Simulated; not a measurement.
**Simulated XPS, UPS and emission spectra of CsSnBr3**

Aim: the valence spectrum of CsSnBr3 from He I to hard X-rays, and which orbitals make each feature.

Calculated with an electronic-structure code; DFT, PBE, plane-wave PAW, default files, scalar-relativistic, in the first sound run; inputs show where later runs differ.

## (1) The starting structure

Symmetry: Pm-3m, No. 221, cubic system. The conventional cell has a = 5.839 Å, b = 5.839 Å, c = 5.839 Å, α = 90.00°, β = 90.00°, γ = 90.00°. Cs has 12 Br at 4.13 Å nearest. Nearest to Sn lie 6 Br at 2.92 Å. Nearest to Br lie 2 Sn at 2.92 Å and 4 Cs at 4.13 Å. Farther neighbours and most contacts between anions are not listed.

## (2) Self-consistent run, DOS and bands

First the ground state, then the DOS by atom and shell, which the cross sections turn into spectra. The DOS is taken on a denser mesh than the density.

File input.yaml:

```yaml
crystal:
  lattice:
    - [5.83900561, 0.0, 0.0]
    - [0.0, 5.83900561, 0.0]
    - [0.0, 0.0, 5.83900561]
  atoms:
    - { symbol: Cs, position: [0.0, 0.0, 0.0] }
    - { symbol: Sn, position: [0.5, 0.5, 0.5] }
    - { symbol: Br, position: [0.0, 0.5, 0.5] }
    - { symbol: Br, position: [0.5, 0.5, 0.0] }
    - { symbol: Br, position: [0.5, 0.0, 0.5] }
kpoints:
  mp_grid: { grid: [4, 4, 4] }
  band_path:
    path:
      - [[0.0, 0.0, 0.0], [0.0, 0.5, 0.0], [0.5, 0.5, 0.0], [0.0, 0.0, 0.0], [0.5, 0.5, 0.5], [0.0, 0.5, 0.0]]
      - [[0.5, 0.5, 0.5], [0.5, 0.5, 0.0]]
    npoints: 15
scf:
  occupations: { method: fermi_dirac, width: 0.02 }
  n_extra_bands: 14
hamiltonian:
  xc: pbe
  pseudopotentials: { kind: paw }
output:
  forces: true
  stress: true
  dos:
    projected: true
    de: 0.05
    e_range: [-36, 12]
    nscf_kmesh: { grid: [8, 8, 8] }
  fatbands: true
  write_density: true
  write_potential: true
  elf: true
  volumetric_format: npy
```

Command:

```
$ dft run input.yaml --threads 2 --pin off --max-ram 4096MiB --backend cpu --events-out ev --progress --plain --runs-dir out
```

Numbers of over 12 decimals in the logs are rounded to 6 here.

The log of the run:

```text
scf.n_extra_bands = 14 over 22 filled bands (N_el = 44.0): the run solves 36 bands
Engine: dft, aarch64-unknown-linux-gnu
Pseudopotentials: kind: paw
Pseudopotential: Cs, paw, valence charge 9, recommended cutoff 420 eV (normal), Cs.paw
Pseudopotential: Sn, paw, valence charge 14, recommended cutoff 420 eV (normal), Sn.paw
Pseudopotential: Br, paw, valence charge 7, recommended cutoff 420 eV (normal), Br.paw
Functional definition: PBE
  parameter kappa = 0.804
  parameter beta = 0.066725
  exchange = pbe_x(kappa = kappa, mu = beta*pi^2/3)
  correlation = pbe_c(beta = beta)
Crystal: 5 atoms, lattice volume = 199.075 Å³
Basis set: ecut = 420 eV, 3887 PW (Γ), exchange–correlation on 80×80×80 points (8 copies of the dense FFT grid, shifted against one another)
Bands: 36, of which v1, the nominal top of the filled ones, is band 22 counted from 1 (21 counted from 0)
Symmetry: 48 space group operations
Space group: Pm-3m (ITA 221), of the structure as read, at distance tolerance 5.8e-5 Å
k-points: 10 of 64
Non-local potential: Cs, projectors of the file, l = 0: 3, l = 1: 2, l = 2: 2, l = 3: 2
Non-local potential: Sn, projectors of the file, l = 0: 2, l = 1: 2, l = 2: 2, l = 3: 2
Non-local potential: Br, projectors of the file, l = 0: 2, l = 1: 2, l = 2: 2
PAW form: soft (Blöchl's): semilocal exchange-correlation on the pseudo side does not see the compensation charge
PAW one-centre angular grid: Cs, 194 points (default); XC on 64 Gauss nodes
PAW one-centre angular grid: Sn, 590 points (default); XC on 64 Gauss nodes
PAW one-centre angular grid: Br, 110 points (default); XC on 64 Gauss nodes
Initial density: superposition of atomic densities (neutral atoms: chi_scale 0, normalization atom), corrected by the library's trained network
Initial wavefunctions: pseudopotential atomic-orbital guess
Functional: x = pbe(κ = 0.804, μ = 0.219515), c = pbe(β = 0.066725)
SCF iter   1: F=—  HF=-20050.677751 eV  |F-HF|=—  |Δ(HF+E_count)|=         —  Δρ=1.34e-3  dr2=8.39e-3  ethr=1.77e-3  ⟨swp⟩=7.4  Hψ=2006  notcnv=0  defer=18
preconditioner: auto → Resta (q_TF=auto, 2.121 Å⁻¹)  ε∞=2.8  [insulator: Δε(μ)=0.517 eV  Ē_g=9.994 eV  σ=0.020 eV  W_gap=1.00  n_scr=26 (ndim 8)  ℏωp=13.4 eV  f_vac=0.047  D(μ)=0.00/eV (n_scr^D=0)  ε∞_Penn≈2.8]
SCF iter   2: F=—  HF=-20050.676183 eV  |F-HF|=—  |Δ(HF+E_count)|=   1.57e-3  Δρ=6.62e-4  dr2=2.07e-3  ethr=1.91e-5  ⟨swp⟩=2.5  Hψ=679  notcnv=0  defer=62
SCF iter   3: F=—  HF=-20050.675660 eV  |F-HF|=—  |Δ(HF+E_count)|=   5.22e-4  Δρ=1.87e-4  dr2=1.72e-4  ethr=4.70e-6  ⟨swp⟩=2.5  Hψ=581  notcnv=0  defer=62
SCF iter   4: F=—  HF=-20050.675620 eV  |F-HF|=—  |Δ(HF+E_count)|=   3.99e-5  Δρ=6.69e-5  dr2=2.02e-5  ethr=3.90e-7  ⟨swp⟩=2.5  Hψ=483  notcnv=0  defer=62
SCF iter   5: F=—  HF=-20050.675596 eV  |F-HF|=—  |Δ(HF+E_count)|=   2.47e-5  Δρ=2.32e-5  dr2=1.82e-6  ethr=4.60e-8  ⟨swp⟩=2.2  Hψ=446  notcnv=0  defer=62
SCF iter   6: F=-20050.675596 eV  HF=-20050.675596 eV  |F-HF|=4.30e-8  |Δ(HF+E_count)|=   7.88e-7  Δρ=4.11e-6  dr2=3.74e-8  ethr=2.27e-10  ⟨swp⟩=15.6  Hψ=3230  notcnv=0
SCF 1 converged in 6 iterations: F = -20050.675596 eV  dr2 = 3.74e-8
  greatest PAW one-centre occupation: 0.993 electrons in one spin orbital (limit 2), on the Sn atom at site 1 (counted from 0), in its partial waves of l = 2
NSCF: frozen V_eff on 92 k-points
NSCF: frozen V_eff on 35 k-points
SCF converged after 6 iterations
Free energy (F): -20050.675596 eV
Harris-Foulkes:  -20050.675596 eV  (|F-HF|=4.30e-8)
Internal energy: -20050.675596 eV  (E = F + TS)
E sigma→0 (E₀):  -20050.675596 eV
Entropy (-TS):   -0.000000 eV (-0.000 meV/atom)
Fermi energy:    4.779742 eV
--- Per-component energies (eV) ---
  E_band       = -288.741412
  E_kinetic    = 726.629970
  E_local      = -2535.016494  (includes V_loc(G=0)·N_el)
  E_nonlocal   = 207.864017
  E_hartree    = 1124.242048
  E_xc         = -1351.479129
  E_vxc        = -533.913523  (∫ρ·V_xc dr)
  E_paw        = -15938.106231  (= ΣΔE_a)
  E_vpaw       = -402.792779  (= ΣTr[D̂ρ^β])
  E_aug_tail   = -0.000002  (compensation charges beyond the density's cutoff)
  E_ewald      = -2284.809775
  E_smearing   = -0.000000  (= −TS)
  E_closure    = 0.000000  (closes the sum)
  Σ components = -20050.675596   (vs F -20050.675596, Δ=0.00e0)
--- Forces (eV/Å), atoms counted from 1 ---
  atom   1  Cs    -0.00000000     0.00000000    -0.00000000
  atom   2  Sn     0.00000000     0.00000000     0.00000000
  atom   3  Br     0.00000000    -0.00000000    -0.00000000
  atom   4  Br     0.00000000    -0.00000000     0.00000000
  atom   5  Br     0.00000000     0.00000000     0.00000000
  max |Σ_I F_I| component: 6.16e-29 eV/Å
--- Stress (GPa, compression-positive) ---
        0.767639       0.000000       0.000000
       -0.000000       0.767639      -0.000000
       -0.000000       0.000000       0.767639
  P = ⅓ Tr σ = 0.7676 GPa (7.676 kbar)
--- Band table (eV; the first three rows and the last of 10) ---
  k-point 0: bands = [... 18 lower, 1.5416, 1.6728, 1.6728, 1.6728, 6.7870, 7.8275, 7.8275, 8.4760, ... 10 higher]
  k-point 1: bands = [... 18 lower, 1.4730, 1.6066, 1.6066, 1.7785, 7.3582, 7.7611, 8.2153, 8.2805, ... 10 higher]
  k-point 2: bands = [... 18 lower, 1.4077, 1.5559, 1.5559, 2.5529, 6.0225, 8.2214, 8.8556, 8.8695, ... 10 higher]
  k-point 9: bands = [... 18 lower, 2.0391, 2.0391, 2.0391, 4.5424, 5.0391, 5.0391, 5.0391, 8.2729, ... 10 higher]
```

Elapsed: 19 s, on 2 threads of Arm Neoverse V2, shared host; peak memory 0.61 GiB; 37 s of CPU time.

Numbers from this step:

- free energy: -20050.6756 eV
- Fermi energy: 4.780 eV
- gap by band count: 0.4967 eV
- symmetry operations: 48
- pressure: 0.7676 GPa
- zero of energy: Fermi level
- share of occupied states in no projected shell: 0.003 of the occupied states in the window
- DOS at the Fermi level: 0 states/eV/cell
- gap on the path: 0.497 eV

The electronic bands at the labelled points (eV, zero at the Fermi level; v1 is the highest filled band, c1 the lowest empty one):

```tsv
point	v4	v3	v2	v1	c1	c2	c3	c4
Γ	-3.24	-3.11	-3.11	-3.11	2.01	3.05	3.05	3.70
0.47 of the way	-3.30	-3.17	-3.17	-3.03	2.52	3.13	3.40	3.45
X	-3.37	-3.22	-3.22	-2.23	1.24	3.44	4.08	4.09
0.53 of the way	-3.37	-3.28	-2.95	-1.91	0.99	2.40	3.81	3.96
M	-3.49	-3.49	-2.75	-1.21	0.79	0.79	3.69	4.16
0.47 of the way	-3.30	-3.24	-2.98	-2.71	2.43	2.60	3.25	3.83
Γ	-3.24	-3.11	-3.11	-3.11	2.01	3.05	3.05	3.70
0.47 of the way	-3.04	-3.04	-3.03	-2.80	2.57	2.57	2.75	3.43
R	-2.74	-2.74	-2.74	-0.24	0.26	0.26	0.26	3.49
0.47 of the way	-3.06	-3.01	-2.90	-1.70	0.72	2.00	2.30	3.81
X	-3.37	-3.22	-3.22	-2.23	1.24	3.44	4.08	4.09
jump to R	-2.74	-2.74	-2.74	-0.24	0.26	0.26	0.26	3.49
0.47 of the way	-2.99	-2.99	-2.75	-1.00	0.50	0.50	2.01	3.88
M	-3.49	-3.49	-2.75	-1.21	0.79	0.79	3.69	4.16
```

Of the projections kept (Cs s, Cs p, Sn s, Sn p, Br s, Br p, not projected), the largest for each band there; the rest of the weight can lie on other orbitals:

```tsv
point	v4	v3	v2	v1	c1	c2	c3	c4
Γ	Br p 1.00	Br p 0.99	Br p 0.99	Br p 0.99	Cs s 0.80	not projected 1.00	not projected 1.00	not projected 1.00
X	Br p 0.99	Br p 0.99	Br p 0.99	Br p 0.73	Sn p 0.80	Cs s 0.72	not projected 1.00	not projected 0.99
M	Br p 0.99	Br p 0.99	Br p 1.00	Br p 0.65	Sn p 0.77	Sn p 0.77	Sn p 0.65	not projected 1.00
Γ	Br p 1.00	Br p 0.99	Br p 0.99	Br p 0.99	Cs s 0.80	not projected 1.00	not projected 1.00	not projected 1.00
R	Br p 1.00	Br p 1.00	Br p 1.00	Br p 0.60	Sn p 0.86	Sn p 0.86	Sn p 0.86	Cs s 0.82
X	Br p 0.99	Br p 0.99	Br p 0.99	Br p 0.73	Sn p 0.80	Cs s 0.72	not projected 1.00	not projected 0.99
```

The DOS has structure finer than the step of the table below, so its rows give means over 2 eV, whole bins alone (the curve runs from -24.0 to 6.53 eV). Peaks (eV: height): total -22.5: 120, -15.5: 23.7, -9.3: 59.0, -3.2: 18.0; Br 4p -4.1: 8.64, -3.2: 17.6; Cs 5p -9.3: 58.4; Sn 5s -15.7: 0.435, -8.3: 1.15, -2.2: 0.379; Sn 5p -15.5: 1.99, 1.2: 1.65, 3.6: 1.63, 3.8: 1.79.

* holds the states left over by the projection beside any projected weight of its own. The DOS by E, zero at the Fermi level; means over each step; 7 of 10 lines; values in states/eV/cell:

```tsv
E (eV)	total	Br 4p	Cs 5p	Sn 5s	Sn 5p	Br 4s	Cs 6p*
-22	6.00	0.00610	0	3.0e-5	0.00143	0.00380	0
-20	0	0	0	0	0	0	0
-18	0	0	0	0	0	0	0
-16	3.00	0.00388	0.00130	0.0446	0.164	2.73	0
-14	0	0	0	0	0	0	0
-12	0	0	0	0	0	0	0
-10	3.00	0.0216	2.97	0.00128	0.00375	0.00329	2.5e-4
-8	0.984	0.308	7.7e-5	0.616	0.0186	0.0371	0.00314
-6	0.896	0.625	0	0.0144	0.246	0.00490	0.00551
-4	6.40	5.89	0	0.0507	0.285	0.0366	0.0665
-2	1.70	1.36	0	0.220	0.0906	0.0144	0.0149
0	0.325	0.0313	0	0.00585	0.245	0.0284	0.0137
2	1.76	0.293	0	0.0305	1.06	0.105	0.112
4	5.96	0.371	0	0.00885	0.748	0.0255	4.22
```

Sums over each group's atoms; a table of it gives point samples, which can step over narrow peaks. The DOS of the group by E, zero at the Fermi level; 7 of 8 lines; values in states/eV:

```tsv
E (eV)	Br3: Br 4p	Cs1: Cs 5p	Sn2: Sn 5s	Sn2: Sn 5p	Br3: Br 4s	Cs1: Cs 6s	Sn2: Sn 4d
-17	0	0	0	0	0	0	0
-16	8.3e-5	0	0.00645	4.0e-4	0.0816	0.0164	0
-15	0	0	0	0	0	0	0
-14	0	0	0	0	0	0	0
-13	0	0	0	0	0	0	0
-12	0	0	0	0	0	0	0
-11	0	0	0	0	0	0	0
-10	0	0	0	0	0	0	0
-9	0.0638	0	0.100	8.2e-4	9.9e-4	0	0
-8	0.493	4.8e-4	0.996	0.0322	0.0659	1.7e-4	4.9e-4
-7	0.0307	0	0.117	0.00595	0.0108	3.3e-4	0
-6	0	0	0	0	0	0	0
-5	2.22	0	0.0373	0.797	0.0272	9.8e-4	0.00183
-4	5.36	0	0.0526	0.316	0.0734	0.244	0.00478
-3	10.3	0	0.0917	0.0911	0.0121	0.0136	0.00120
-2	0.745	0	0.329	0.126	0.0218	0.00348	9.9e-4
-1	0.0796	0	0.0493	0.0276	0.00431	3.1e-5	0
0	0	0	0	0	0	0	0
1	0.190	0	0.0107	1.39	0.150	0.00306	2.2e-4
2	0.242	0	0.0269	0.820	0.0732	0.0549	2.9e-4
3	0.310	0	0.0197	0.791	0.0596	0.412	2.3e-4
4	0.547	0	0.00826	1.08	0.0194	0.747	2.7e-4
5	0.108	0	0.00289	0.101	0.00629	0.243	7.4e-5
6	0.0476	0	0.00200	0.0700	0.00411	0.0723	0
```

Simulated valence spectra by photon energy, shown to 13 eV, since a deeper line would dwarf them at some energies; the 100 % can be that line's tail at the edge; this run's widths, added to any smearing of the DOS itself: Gaussian 0.15 eV, Lorentzian 0.05 eV. The intensity by binding energy, zero at the Fermi level; values in % of the maximum within 13 eV:

```tsv
binding energy (eV)	21.2 eV	100 eV	1486.7 eV	5950 eV	9251.7 eV
-1.0	0.0478	0.0496	0.0237	0.0143	0.0131
-0.5	0.0623	0.0619	0.0301	0.0182	0.0167
0.0	0.0860	0.0829	0.0409	0.0249	0.0231
0.5	0.185	0.208	0.0939	0.0657	0.0658
1.0	0.788	1.08	0.447	0.356	0.377
1.5	3.35	4.52	1.86	1.47	1.56
2.0	5.78	7.02	3.02	2.27	2.35
2.5	6.80	6.52	3.14	2.08	2.04
3.0	67.3	40.4	25.4	12.6	10.0
3.5	61.7	36.7	23.2	11.3	8.96
4.0	44.1	28.9	17.3	9.00	7.45
4.5	14.3	10.3	5.97	3.37	2.92
5.0	16.3	10.8	6.74	3.78	3.21
5.5	5.10	3.18	2.10	1.15	0.963
6.0	0.303	0.276	0.153	0.0969	0.0890
6.5	0.157	0.263	0.118	0.0939	0.0969
7.0	0.302	1.72	0.493	0.563	0.674
7.5	-	6.25	1.77	2.01	2.41
8.0	-	12.9	3.79	4.16	4.97
8.5	-	9.77	3.12	3.30	3.88
9.0	-	4.07	3.18	3.19	3.26
9.5	-	10.5	10.4	10.4	10.4
10.0	-	0.484	0.399	0.394	0.397
10.5	-	0.231	0.150	0.145	0.147
11.0	-	0.172	0.0875	0.0828	0.0852
11.5	-	0.158	0.0643	0.0601	0.0629
12.0	-	0.165	0.0552	0.0517	0.0553
12.5	-	0.188	0.0538	0.0515	0.0563
```

Maxima picked by a test of local sharpness, so broad peaks and shoulders can be missing; peaks within 0.45 eV of a curve's cut are left out. Valence peaks, by row:

```tsv
photon energy (eV)	binding energy (eV)	height (% of the maximum within 13 eV)	main shell	its share (%)
21.2	5.2	24.21	Br 4p	92.35
21.2	4.05	49.37	Br 4p	98.68
21.2	3.2	100	Br 4p	99.81
21.2	2.25	7.184	Br 4p	97.5
100	22.45	2839	Sn 4d	95.5
100	15.45	316.7	Br 4s	98.96
100	9.3	100	Cs 5p	98.25
100	8.25	14.22	Sn 5s	72.12
100	5.2	15.27	Br 4p	85.25
100	4.05	32.79	Br 4p	86.47
100	3.2	59.33	Br 4p	97.9
100	2.2	8.093	Br 4p	49.91
1487	22.45	492.4	Sn 4d	93.35
1487	15.45	64.32	Br 4s	97.52
1487	9.3	100	Cs 5p	99.25
1487	8.25	4.285	Sn 5s	53.22
1487	5.2	9.925	Br 4p	83.95
1487	4.05	19.44	Br 4p	93.38
1487	3.2	37.56	Br 4p	98.99
5950	22.45	154.9	Sn 4d	68.07
5950	15.45	80.11	Br 4s	98.36
5950	9.3	100	Cs 5p	99.48
5950	8.25	4.624	Sn 5s	72.65
5950	5.2	5.48	Br 4p	73.52
5950	4.05	10.21	Br 4p	85.96
5950	3.2	18.4	Br 4p	97.7
9252	22.5	131	Cs 5s	61.33
9252	15.45	95.29	Br 4s	98.65
9252	9.3	100	Cs 5p	99.5
9252	8.25	5.49	Sn 5s	78.79
9252	5.2	4.585	Br 4p	68.83
9252	4.05	8.511	Br 4p	80.77
9252	3.2	14.57	Br 4p	96.67
```

Shapes are the site's partial DOS without matrix elements, which overweights lines from ligand s bands. Intensity against emission energy less the core level's binding energy, zero at the Fermi level; read off at these points; values in % of the unpolarised maximum:

```tsv
emission energy less the core level's binding energy (eV)	Br K-beta valence	Br L3-N1
-23.5	0.606	0.642
-23.0	0.656	0.776
-22.5	0.699	0.921
-22.0	0.725	1.01
-21.5	0.742	1.11
-21.0	0.763	1.29
-20.5	0.795	1.54
-20.0	0.835	1.90
-19.5	0.884	2.40
-19.0	0.941	3.14
-18.5	1.01	4.29
-18.0	1.08	6.21
-17.5	1.17	9.78
-17.0	1.27	17.5
-16.5	1.38	36.5
-16.0	1.51	74.2
-15.5	1.64	99.7
-15.0	1.78	72.7
-14.5	1.95	35.4
-14.0	2.14	17.0
-13.5	2.37	9.59
-13.0	2.66	6.12
-12.5	3.00	4.26
-12.0	3.44	3.14
-11.5	3.98	2.43
-11.0	4.69	1.96
-10.5	5.64	1.65
-10.0	6.92	1.47
-9.5	8.62	1.44
-9.0	10.7	1.54
-8.5	12.9	1.78
-8.0	15.1	1.92
-7.5	17.5	1.69
-7.0	20.8	1.26
-6.5	26.3	0.949
-6.0	34.9	0.853
-5.5	47.0	0.974
-5.0	61.7	1.26
-4.5	77.9	1.53
-4.0	92.7	1.53
-3.5	99.9	1.21
-3.0	93.9	0.943
-2.5	76.9	0.839
-2.0	57.5	0.787
-1.5	41.4	0.666
-1.0	29.8	0.492
-0.5	21.7	0.349
0.0	16.3	0.266
0.5	12.6	0.221
1.0	9.94	0.193
```

Window up to 6.5 eV. Shell moments, by row:

```tsv
element	shell	occupied states an atom	centre of occupied part (eV)	rms width of occupied part (eV)	centre up to the window's top (eV)	rms width up to the window's top (eV)
Cs	5s	1.993	-22.5	0.001818	-22.5	0.001818
Cs	6s	0.256	-8.7	5.757	2.051	4.833
Cs	5p	5.943	-9.303	0.1326	-9.303	0.1326
Cs	6p*	0.181	-3.694	1.206	4.841	1.34
Sn	5s	1.905	-6.753	3.282	-6.361	3.725
Sn	5p	1.624	-6.732	4.627	-0.06783	4.932
Sn	4d	9.999	-22.43	0.5815	-22.43	0.6381
Br	4s	1.888	-15.18	1.89	-14.24	4.318
Br	4p	5.477	-3.778	1.322	-3.218	2.298
```

Valence density in the ac plane at fractional y = 0.500, with atoms of Sn and Br within 0.2 Å of it. It is the smooth field of the valence electrons, not physical close to the nuclei.

Values in e/Å³, 16 rows by 16 columns, each cell a mean:
```
 0  0  0  0  0  1  1  1  1  1  1  0  0  0  0  0
 0  0  0  0  0  0  1  1  1  1  1  0  0  0  0  0
 0  0  0  0  0  0  0  1  1  0  0  0  0  0  0  0
 0  0  0  0  0  0  0  0  0  0  0  0  0  0  0  0
 0  0  0  0  0  0  0  0  0  0  0  0  0  0  0  0
 1  1  0  0  0  0  0  1  1  1  0  0  0  0  1  1
 1  1  1  0  0  0  1  5  6  3  1  0  0  0  1  1
 0  1  1  0  0  1  3 10 14  6  1  0  0  1  1  1
 1  1  1  0  0  0  2  8 10  5  1  0  0  1  1  1
 1  1  1  0  0  0  1  2  3  1  0  0  0  0  1  1
 1  0  0  0  0  0  0  0  1  0  0  0  0  0  0  1
 0  0  0  0  0  0  0  0  0  0  0  0  0  0  0  0
 0  0  0  0  0  0  0  0  0  0  0  0  0  0  0  0
 0  0  0  0  0  0  1  1  1  1  0  0  0  0  0  0
 0  0  0  0  0  0  1  1  1  1  1  0  0  0  0  0
 0  0  0  0  0  1  1  1  0  1  1  0  0  0  0  0
```
Columns run along a (5.8 Å), rows up along c (5.8 Å). Atoms in or near the plane, at fractional coordinates: Sn at (0.50, 0.50), Br at (0.00, 0.50), Br at (0.50, 0.00).

ELF in the ac plane at fractional y = 0.500, with atoms of Sn and Br within 0.2 Å of it. It is the smooth field of the valence electrons, not physical close to the nuclei.

Values, 16 rows by 16 columns, each cell a mean:
```
0.00 0.01 0.07 0.38 0.72 0.86 0.79 0.21 0.07 0.51 0.87 0.81 0.58 0.20 0.02 0.00
0.03 0.02 0.03 0.18 0.54 0.78 0.85 0.75 0.67 0.82 0.83 0.69 0.36 0.07 0.02 0.02
0.25 0.14 0.04 0.05 0.22 0.50 0.68 0.76 0.77 0.73 0.62 0.38 0.12 0.03 0.07 0.20
0.63 0.50 0.23 0.06 0.07 0.18 0.32 0.41 0.43 0.37 0.26 0.12 0.05 0.12 0.36 0.58
0.83 0.77 0.57 0.22 0.09 0.16 0.24 0.28 0.29 0.27 0.21 0.11 0.12 0.38 0.69 0.81
0.86 0.86 0.76 0.44 0.19 0.26 0.33 0.33 0.31 0.34 0.31 0.21 0.26 0.62 0.83 0.87
0.37 0.68 0.82 0.57 0.28 0.31 0.32 0.14 0.09 0.22 0.34 0.27 0.37 0.73 0.82 0.51
0.01 0.31 0.80 0.63 0.31 0.31 0.23 0.02 0.00 0.09 0.31 0.29 0.43 0.77 0.67 0.07
0.09 0.48 0.82 0.61 0.30 0.31 0.27 0.05 0.02 0.14 0.33 0.28 0.41 0.76 0.75 0.21
0.73 0.84 0.80 0.51 0.24 0.29 0.35 0.27 0.23 0.32 0.33 0.24 0.32 0.68 0.85 0.79
0.87 0.83 0.68 0.33 0.13 0.20 0.29 0.31 0.31 0.31 0.26 0.16 0.18 0.50 0.78 0.86
0.75 0.66 0.39 0.12 0.06 0.13 0.24 0.30 0.31 0.28 0.19 0.09 0.07 0.22 0.54 0.72
0.43 0.29 0.10 0.04 0.12 0.33 0.51 0.61 0.63 0.57 0.44 0.22 0.06 0.05 0.18 0.38
0.09 0.05 0.02 0.10 0.39 0.68 0.80 0.82 0.80 0.82 0.76 0.57 0.23 0.04 0.03 0.07
0.01 0.01 0.05 0.29 0.66 0.83 0.84 0.48 0.31 0.68 0.86 0.77 0.50 0.14 0.02 0.01
0.00 0.01 0.09 0.43 0.75 0.87 0.73 0.09 0.01 0.37 0.86 0.83 0.63 0.25 0.03 0.00
```
Columns run along a (5.8 Å), rows up along c (5.8 Å). Atoms in or near the plane, at fractional coordinates: Sn at (0.50, 0.50), Br at (0.00, 0.50), Br at (0.50, 0.00).

Electrostatic potential energy in the ac plane at fractional y = 0.500, with atoms of Sn and Br within 0.2 Å of it. With pseudopotentials it is smooth inside the atoms' cores, unlike the true potential.

Values in eV, 16 rows by 16 columns, each cell a mean:
```
  8   8   8   8   7  -1 -36 -67 -69 -57 -16   4   8   8   8   8
  8   8   8   8   7   4 -10 -36 -44 -25  -1   6   8   8   8   8
  8   8   8   8   8   6   3  -2  -4   0   5   7   8   8   8   8
  8   8   8   8   8   7   5   3   3   4   6   7   8   8   8   8
  4   5   7   7   7   5   2  -2  -3   0   3   6   7   7   6   4
-21  -9   2   6   5   1  -8 -13 -13 -12  -4   3   6   5  -1 -16
-63 -45  -9   3   3  -6 -13   1   4  -6 -12   0   4   0 -25 -57
-69 -63 -22   1   2  -9  -7   8   8   4 -13  -3   3  -4 -44 -69
-69 -57 -17   2   2  -8 -10   8   8   1 -13  -2   3  -2 -36 -67
-43 -24  -2   5   4  -2 -13 -10  -7 -13  -8   2   5   3 -10 -36
 -3   1   5   7   6   3  -2  -8  -9  -6   1   5   7   6   4  -1
  7   7   8   8   7   6   4   2   2   3   5   7   8   8   7   7
  8   8   8   8   8   7   5   2   1   3   6   7   8   8   8   8
  8   8   8   8   8   5  -2 -17 -22  -9   2   7   8   8   8   8
  8   8   8   8   7   1 -24 -57 -63 -45  -9   5   8   8   8   8
  8   8   8   8   7  -3 -43 -69 -69 -63 -21   4   8   8   8   8
```
Columns run along a (5.8 Å; values clipped at the 3rd and 97th percentile), rows up along c (5.8 Å). Atoms in or near the plane, at fractional coordinates: Sn at (0.50, 0.50), Br at (0.00, 0.50), Br at (0.50, 0.00).

Recipe: projected DOS times atomic cross section and asymmetry factor (linear light, 10° from the polarisation), occupied states only, Fermi edge at 77 K, a Lorentzian width of 0.05 eV growing by 0 eV per eV of binding energy, and a resolution of 0.15 eV. Curves are cut 10 eV under the photon energy, above any shell that the free atom's threshold puts out of reach, or at the lower edge of the window: 7.2 eV at 21.2 eV, 24 eV at 100 eV, 24 eV at 1486.7 eV, 24 eV at 5950 eV and 24 eV at 9251.7 eV. A star in tables and legends marks shells that hold the states left over by the projection (0.3 % of the filled ones), a stand-in for orbitals that the files don't project on. Matrix elements of the solid and inelastic losses aren't modelled, nor non-dipole terms, which matter above 3 keV.

Share of each shell in the spectrum's area (%), by photon energy:

```tsv
shell	21.2 eV	100 eV	1486.7 eV	5950 eV	9251.7 eV
Cs 5s	0.0	4.0	4.3	11.2	15.0
Cs 5p	0.0	2.5	10.5	18.3	18.6
Sn 5s	0.0	2.1	2.0	5.1	6.7
Sn 5p	1.7	0.2	0.9	1.4	1.4
Sn 4d	0.0	68.5	48.6	19.3	11.7
Br 4s	0.0	14.6	12.2	26.6	32.2
Br 4p	98.3	8.0	21.4	17.9	14.3
```

At this level the gap is 0.50 eV on the path.

[end of part 1 of 3]

[Logs are printed without paths, hosts, clocks, repeated set-up lines and the standing remarks that a program may print on its own settings, such as how far it seeks lower states.]

[Hosts, paths, dates, database ids (printed as entryN), source tags and the programs' standing remarks are cut or masked in the printed files.]

[Maps of the electrostatic potential energy from the program leave out the sawtooth potential of an applied field or a dipole correction, so their vacuum need not be flat; work functions include it.]

[Peak lists hold at most the 14 tallest peaks of each spectrum; further lines can be left out.]
